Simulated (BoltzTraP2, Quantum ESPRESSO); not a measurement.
## Band extrema and thermoelectric coefficients of ZrSe2

Aim: where do the bands of ZrSe2 have their extrema, how heavy are electrons and holes, and what Seebeck coefficient follows?

Program: Quantum ESPRESSO 7.5. Level of theory: DFT PBE, scalar-relativistic, plane waves, PseudoDojo norm-conserving pseudopotentials. Results are calculated unless marked as measured.

**Measured values to reproduce.**

“Stress-Tuned Optical Transitions in Layered 1T-MX2 (M= Hf, Zr, Sn; X= S, Se) Crystals” (2022, arxiv:2210.12074) quotes from earlier work for ZrSe2, 1T octahedral layered (bulk crystal): band gap (fundamental indirect gap, quoted from earlier experiment) 1.2 eV [Literature value; other experiments cited in the same table give 1.10 and 1.18 eV.].

The database entry behind the starting cell differs from later determinations by our own check (c about 0.8 % long), so it need not match the best structure at ambient conditions.

## 1. Set-up

The structure is trigonal, space group P-3m1 (No. 164). Conventional cell: a = 3.798 Å, b = 3.798 Å, c = 6.192 Å, α = 90.00°, β = 90.00°, γ = 120.00°. Nearest to Zr lie 6 Se at 2.68 Å. Nearest to Se lie 3 Zr at 2.68 Å. Farther neighbours and most contacts between anions are not listed.

## 2. A first look on a coarse mesh

A coarse mesh with broad smearing shows cheaply whether there is a gap and how far the cell is from rest. The later settings follow from it.

probe.in reads:

```
 &control
    calculation='scf',
    prefix='x',
    outdir='./tmp',
    pseudo_dir='./pseudo',
    tprnfor=.true.,
    tstress=.true.,
    verbosity='high',
 /
 &system
    ibrav=0,
    nat=3,
    ntyp=2,
    ecutwfc=86.0,
    occupations='smearing',
    smearing='gaussian',
    degauss=0.01,
 /
 &electrons
    conv_thr=1.0d-07,
    mixing_beta=0.7,
    electron_maxstep=100,
 /
ATOMIC_SPECIES
 Zr     91.2240  Zr.upf
 Se     78.9710  Se.upf
CELL_PARAMETERS angstrom
     3.798000000    0.000000000    0.000000000
    -1.899000000    3.289164000    0.000000000
     0.000000000    0.000000000    6.192000000
ATOMIC_POSITIONS crystal
 Zr     0.000000000   0.000000000   0.000000000
 Se     0.333333000   0.666667000   0.250000000
 Se     0.666667000   0.333333000   0.750000000
K_POINTS automatic
 6 6 4 0 0 0
```

The run is started by

```console
$ OMP_NUM_THREADS=1 mpirun -n 8 pw.x -nk 8 -in probe.in > probe.out
```

What it wrote:

```text
Program PWSCF v.7.5

     This program is part of the open-source Quantum ESPRESSO suite
     for quantum simulation of materials; please cite
         "P. Giannozzi et al., J. Phys.:Condens. Matter 21 395502 (2009);
         "P. Giannozzi et al., J. Phys.:Condens. Matter 29 465901 (2017);
         "P. Giannozzi et al., J. Chem. Phys. 152 154105 (2020);
     in publications or presentations arising from this work. More details at

     Message from routine setup:
     using ibrav=0 with symmetry is DISCOURAGED, use correct ibrav instead

     G-vector sticks info
     --------------------
     sticks:   dense  smooth     PW     G-vecs:    dense   smooth      PW
     Sum        1225    1225    349                56217    56217    8617

     Using Slab Decomposition

     bravais-lattice index     =            0
     lattice parameter (alat)  =       7.1772  a.u.
     unit-cell volume          =     521.9970 (a.u.)^3
     number of atoms/cell      =            3
     number of atomic types    =            2
     number of electrons       =        44.00
     number of Kohn-Sham states=           26
     kinetic-energy cutoff     =      86.0000  Ry
     charge density cutoff     =     344.0000  Ry
     scf convergence threshold =      1.0E-07
     mixing beta               =       0.7000
     number of iterations used =            8  plain     mixing
     Exchange-correlation= PBE
                           (   1   4   3   4   0   0   0)

     celldm(1)=   7.177180  celldm(2)=   0.000000  celldm(3)=   0.000000
     celldm(4)=   0.000000  celldm(5)=   0.000000  celldm(6)=   0.000000

     crystal axes: (cart. coord. in units of alat)
               a(1) = (   1.000000   0.000000   0.000000 )
               a(2) = (  -0.500000   0.866025   0.000000 )
               a(3) = (   0.000000   0.000000   1.630332 )

     reciprocal axes: (cart. coord. in units 2 pi/alat)
               b(1) = (  1.000000  0.577350 -0.000000 )
               b(2) = (  0.000000  1.154701  0.000000 )
               b(3) = (  0.000000 -0.000000  0.613372 )

     PseudoPot. # 1 for Zr read from file:
     ./pseudo/Zr.upf
     Pseudo is Norm-conserving + core correction, Zval = 12.0
     Using radial grid of 1622 points,  6 beta functions with:
                l(1) =   0
                l(2) =   0
                l(3) =   1
                l(4) =   1
                l(5) =   2
                l(6) =   2

     PseudoPot. # 2 for Se read from file:
     ./pseudo/Se.upf
     Pseudo is Norm-conserving + core correction, Zval = 16.0
     Using radial grid of 1214 points,  6 beta functions with:
                l(1) =   0
                l(2) =   0
                l(3) =   1
                l(4) =   1
                l(5) =   2
                l(6) =   2

     atomic species   valence    mass     pseudopotential
     Zr               12.00    91.22400     Zr( 1.00)
     Se               16.00    78.97100     Se( 1.00)

     12 Sym. Ops., with inversion, found

                                    s                        frac. trans.

      isym =  1     identity

 cryst.   s( 1) = (     1          0          0      )
                  (     0          1          0      )
                  (     0          0          1      )

 cart.    s( 1) = (  1.0000000  0.0000000  0.0000000 )
                  (  0.0000000  1.0000000  0.0000000 )
                  (  0.0000000  0.0000000  1.0000000 )

      isym =  2     180 deg rotation - cart. axis [1,0,0]

 cryst.   s( 2) = (     1          0          0      )
                  (    -1         -1          0      )
                  (     0          0         -1      )

 cart.    s( 2) = (  1.0000000  0.0000000  0.0000000 )
                  (  0.0000000 -1.0000000  0.0000000 )
                  (  0.0000000  0.0000000 -1.0000000 )

      isym =  3     120 deg rotation - cryst. axis [0,0,1]

 cryst.   s( 3) = (     0          1          0      )
                  (    -1         -1          0      )
                  (     0          0          1      )

 cart.    s( 3) = ( -0.5000000 -0.8660255  0.0000000 )
                  (  0.8660253 -0.5000000  0.0000000 )
                  (  0.0000000  0.0000000  1.0000000 )

      isym =  4     120 deg rotation - cryst. axis [0,0,-1]

 cryst.   s( 4) = (    -1         -1          0      )
                  (     1          0          0      )
                  (     0          0          1      )

 cart.    s( 4) = ( -0.5000000  0.8660255  0.0000000 )
                  ( -0.8660253 -0.5000000  0.0000000 )
                  (  0.0000000  0.0000000  1.0000000 )

      isym =  5     180 deg rotation - cryst. axis [0,1,0]

 cryst.   s( 5) = (    -1         -1          0      )
[...]
cart.    s( 5) = ( -0.5000000 -0.8660255  0.0000000 )
[...]
isym =  6     180 deg rotation - cryst. axis [1,1,0]

 cryst.   s( 6) = (     0          1          0      )
[...]
cart.    s( 6) = ( -0.5000000  0.8660255  0.0000000 )
[...]
isym =  7     inversion

 cryst.   s( 7) = (    -1          0          0      )
[...]
cart.    s( 7) = ( -1.0000000  0.0000000  0.0000000 )
[...]
isym =  8     inv. 180 deg rotation - cart. axis [1,0,0]

 cryst.   s( 8) = (    -1          0          0      )
[...]
cart.    s( 8) = ( -1.0000000  0.0000000  0.0000000 )
[...]
isym =  9     inv. 120 deg rotation - cryst. axis [0,0,1]

 cryst.   s( 9) = (     0         -1          0      )
[...]
cart.    s( 9) = (  0.5000000  0.8660255  0.0000000 )
[...]
isym = 10     inv. 120 deg rotation - cryst. axis [0,0,-1]

 cryst.   s(10) = (     1          1          0      )
[...]
cart.    s(10) = (  0.5000000 -0.8660255  0.0000000 )
[...]
isym = 11     inv. 180 deg rotation - cryst. axis [0,1,0]

 cryst.   s(11) = (     1          1          0      )
                  (     0         -1          0      )
                  (     0          0          1      )

 cart.    s(11) = (  0.5000000  0.8660255  0.0000000 )
                  (  0.8660253 -0.5000000  0.0000000 )
                  (  0.0000000  0.0000000  1.0000000 )

      isym = 12     inv. 180 deg rotation - cryst. axis [1,1,0]

 cryst.   s(12) = (     0         -1          0      )
                  (    -1          0          0      )
                  (     0          0          1      )

 cart.    s(12) = (  0.5000000 -0.8660255  0.0000000 )
[...]
occupation numbers
[...]
k = 0.0000-0.5774 0.1533 (  7014 PWs)   bands (ev):

[...]
occupation numbers
[...]
k = 0.0000-0.5774-0.3067 (  7020 PWs)   bands (ev):

[...]
occupation numbers
[...]
k = 0.1667 0.2887 0.0000 (  7039 PWs)   bands (ev):

[...]
occupation numbers
[...]
k = 0.1667 0.2887 0.1533 (  7029 PWs)   bands (ev):

[...]
occupation numbers
[...]
k = 0.1667 0.2887-0.3067 (  7028 PWs)   bands (ev):

[...]
occupation numbers
[...]
k = 0.1667 0.4811 0.0000 (  7027 PWs)   bands (ev):

[...]
occupation numbers
[...]
k = 0.1667 0.4811 0.1533 (  7014 PWs)   bands (ev):

[...]
occupation numbers
[...]
k = 0.1667 0.4811-0.3067 (  7038 PWs)   bands (ev):

[...]
occupation numbers
[...]
k = 0.3333 0.5774 0.0000 (  7032 PWs)   bands (ev):

[...]
occupation numbers
[...]
k = 0.3333 0.5774 0.1533 (  7041 PWs)   bands (ev):

[...]
occupation numbers
[...]
k = 0.3333 0.5774-0.3067 (  7038 PWs)   bands (ev):

[...]
11.2930  13.9557

     occupation numbers
[...]
0.0000   0.0000

          k = 0.0000 0.1925-0.1533 (  7052 PWs)   bands (ev):

[...]
11.2945  12.8783

     occupation numbers
[...]
0.0000   0.0000

          k = 0.0000 0.3849-0.1533 (  7026 PWs)   bands (ev):

[...]
11.5790  13.8026

     occupation numbers
[...]
1.0000   1.0000   1.0000   1.0000   1.0000   1.0000   1.0000   1.0000
     1.0000   1.0000   1.0000   1.0000   1.0000   1.0000   0.0000   0.0000
     0.0000   0.0000

          k =-0.1667 0.4811-0.1533 (  7014 PWs)   bands (ev):

   -40.3947 -37.8695 -37.8693 -37.8690 -37.8666 -37.8598 -37.8596 -37.8596
   -37.8594 -37.8564 -37.8563 -18.5029 -18.4138 -18.4061  -3.0581  -2.9570
     4.9108   5.6106   6.4469   6.7106   6.9070   7.4470  10.4565  11.2735
    11.7748  13.2064

     occupation numbers
     1.0000   1.0000   1.0000   1.0000   1.0000   1.0000   1.0000   1.0000
     1.0000   1.0000   1.0000   1.0000   1.0000   1.0000   1.0000   1.0000
     1.0000   1.0000   1.0000   1.0000   1.0000   1.0000   0.0000   0.0000
     0.0000   0.0000

     the Fermi energy is     9.2652 ev

!    total energy              =    -586.48145366 Ry
     estimated scf accuracy    <          6.3E-09 Ry
     smearing contrib. (-TS)   =      -0.00003158 Ry
     internal energy E=F+TS    =    -586.48142208 Ry

     The total energy is F=E-TS. E is the sum of the following terms:
     one-electron contribution =    -323.39563116 Ry
     hartree contribution      =     171.58928723 Ry
     xc contribution           =    -116.91827046 Ry
     ewald contribution        =    -317.75680769 Ry

     convergence has been achieved in   8 iterations

     Forces acting on atoms (cartesian axes, Ry/au):

     atom    1 type  1   force =     0.00000000   -0.00000000    0.00000000
     atom    2 type  2   force =    -0.00000000   -0.00000000    0.01083467
     atom    3 type  2   force =     0.00000000   -0.00000000   -0.01083467
     The non-local contrib.  to forces
     atom    1 type  1   force =    -0.00000000    0.00000000    0.00000000
     atom    2 type  2   force =     0.00000000   -0.00000000   -0.51440783
     atom    3 type  2   force =     0.00000000   -0.00000000    0.51440783
     The ionic contribution  to forces
     atom    1 type  1   force =    -0.00000000   -0.00000000    0.00000000
     atom    2 type  2   force =     0.00001527   -0.00000735   20.04854912
     atom    3 type  2   force =    -0.00001527    0.00000735  -20.04854912
     The local contribution  to forces
     atom    1 type  1   force =     0.00000000    0.00000000    0.00000000
     atom    2 type  2   force =     0.00062570   -0.00036215  -19.54076704
     atom    3 type  2   force =    -0.00062570    0.00036215   19.54076704
     The core correction contribution to forces
     atom    1 type  1   force =     0.00000000    0.00000000    0.00000000
     atom    2 type  2   force =    -0.00000026    0.00000015    0.01738860
     atom    3 type  2   force =     0.00000026   -0.00000015   -0.01738860
     The Hubbard contrib.    to forces
     atom    1 type  1   force =     0.00000000    0.00000000    0.00000000
     atom    2 type  2   force =     0.00000000    0.00000000    0.00000000
     atom    3 type  2   force =     0.00000000    0.00000000    0.00000000
     The SCF correction term to forces
     atom    1 type  1   force =     0.00000000   -0.00000000   -0.00000000
     atom    2 type  2   force =     0.00000006   -0.00000004    0.00007182
     atom    3 type  2   force =    -0.00000006    0.00000004   -0.00007182

     Total force =     0.015323     Total SCF correction =     0.000102

     Computing stress (Cartesian axis) and pressure

          total   stress  (Ry/bohr**3)                   (kbar)     P=       20.45
   0.00010640  -0.00000000  -0.00000000           15.65       -0.00       -0.00
   0.00000000   0.00010640  -0.00000000            0.00       15.65       -0.00
  -0.00000000  -0.00000000   0.00020421           -0.00       -0.00       30.04

     kinetic stress (kbar)  64265.99     -0.00      0.00
                                0.00  64266.01      0.00
                                0.00      0.00  64310.09

     local   stress (kbar) -13234.46      0.01     -0.01
                                0.01 -13234.44      0.00
                               -0.01      0.00   5670.22

     nonloc. stress (kbar) -35471.34      0.00      0.00
                                0.00 -35471.36      0.00
                                0.00      0.00 -35476.69

     hartree stress (kbar)  18817.67      0.00     -0.00
                                0.00  18817.67      0.00
                               -0.00      0.00  10720.60

     exc-cor stress (kbar)   8713.85      0.00      0.00
                                0.00   8713.84      0.00
                                0.00      0.00   8710.62

     corecor stress (kbar) -16836.02     -0.00      0.00
                               -0.00 -16836.02     -0.00
                                0.00     -0.00 -16837.18

     ewald   stress (kbar) -26240.04     -0.02      0.02
                               -0.02 -26240.06     -0.01
                                0.02     -0.01 -37067.61

     hubbard stress (kbar)      0.00      0.00      0.00
                                0.00      0.00      0.00
                                0.00      0.00      0.00

     DFT-D   stress (kbar)      0.00      0.00      0.00
[...]
XDM     stress (kbar)      0.00      0.00      0.00
[...]
dft-nl  stress (kbar)      0.00      0.00      0.00
                                0.00      0.00      0.00
                                0.00      0.00      0.00

     TS-vdW  stress (kbar)      0.00      0.00      0.00
                                0.00      0.00      0.00
                                0.00      0.00      0.00

     MDB     stress (kbar)      0.00      0.00      0.00
                                0.00      0.00      0.00
                                0.00      0.00      0.00

     3D-RISM stress (kbar)      0.00      0.00      0.00
                                0.00      0.00      0.00
                                0.00      0.00      0.00

     Writing all to output data dir ./tmp/x.save/ :
     XML data file, charge density, pseudopotentials, collected wavefunctions

   JOB DONE.
```

It took 13 s on 8 MPI ranks of AMD EPYC 7R43, shared host; peak memory 0.1 GiB.

Numbers from this step:

```
free energy                  : -7979.4867 eV
energy per atom              : -2659.8288 eV
volume per atom              : 25.78 Å³
pressure                     : 2.045 GPa
gap on the ground-state mesh : 0.3605 eV
```

Force by atom:

| atom | x (eV/Å) | y (eV/Å) | z (eV/Å) | size |
| --- | --- | --- | --- | --- |
| Zr1 | 0.000 | 0.000 | 0.000 | 0.000 |
| Se2 | 0.000 | 0.000 | 0.279 | 0.279 |
| Se3 | 0.000 | 0.000 | -0.279 | 0.279 |

The cell starts compressed (2.0 GPa), and the mesh shows a gap of 0.36 eV.

(Part 1 of 5 ends here.)

[Launcher and loader lines and one remark on files are left out of these logs.]

[Logs are printed without paths, hosts, clocks, repeated set-up lines and the standing remarks that a program may print on its own settings, such as how far it seeks lower states.]

[Hosts, paths, dates, database ids (printed as entryN), source tags and the programs' standing remarks are cut or masked in the printed files.]
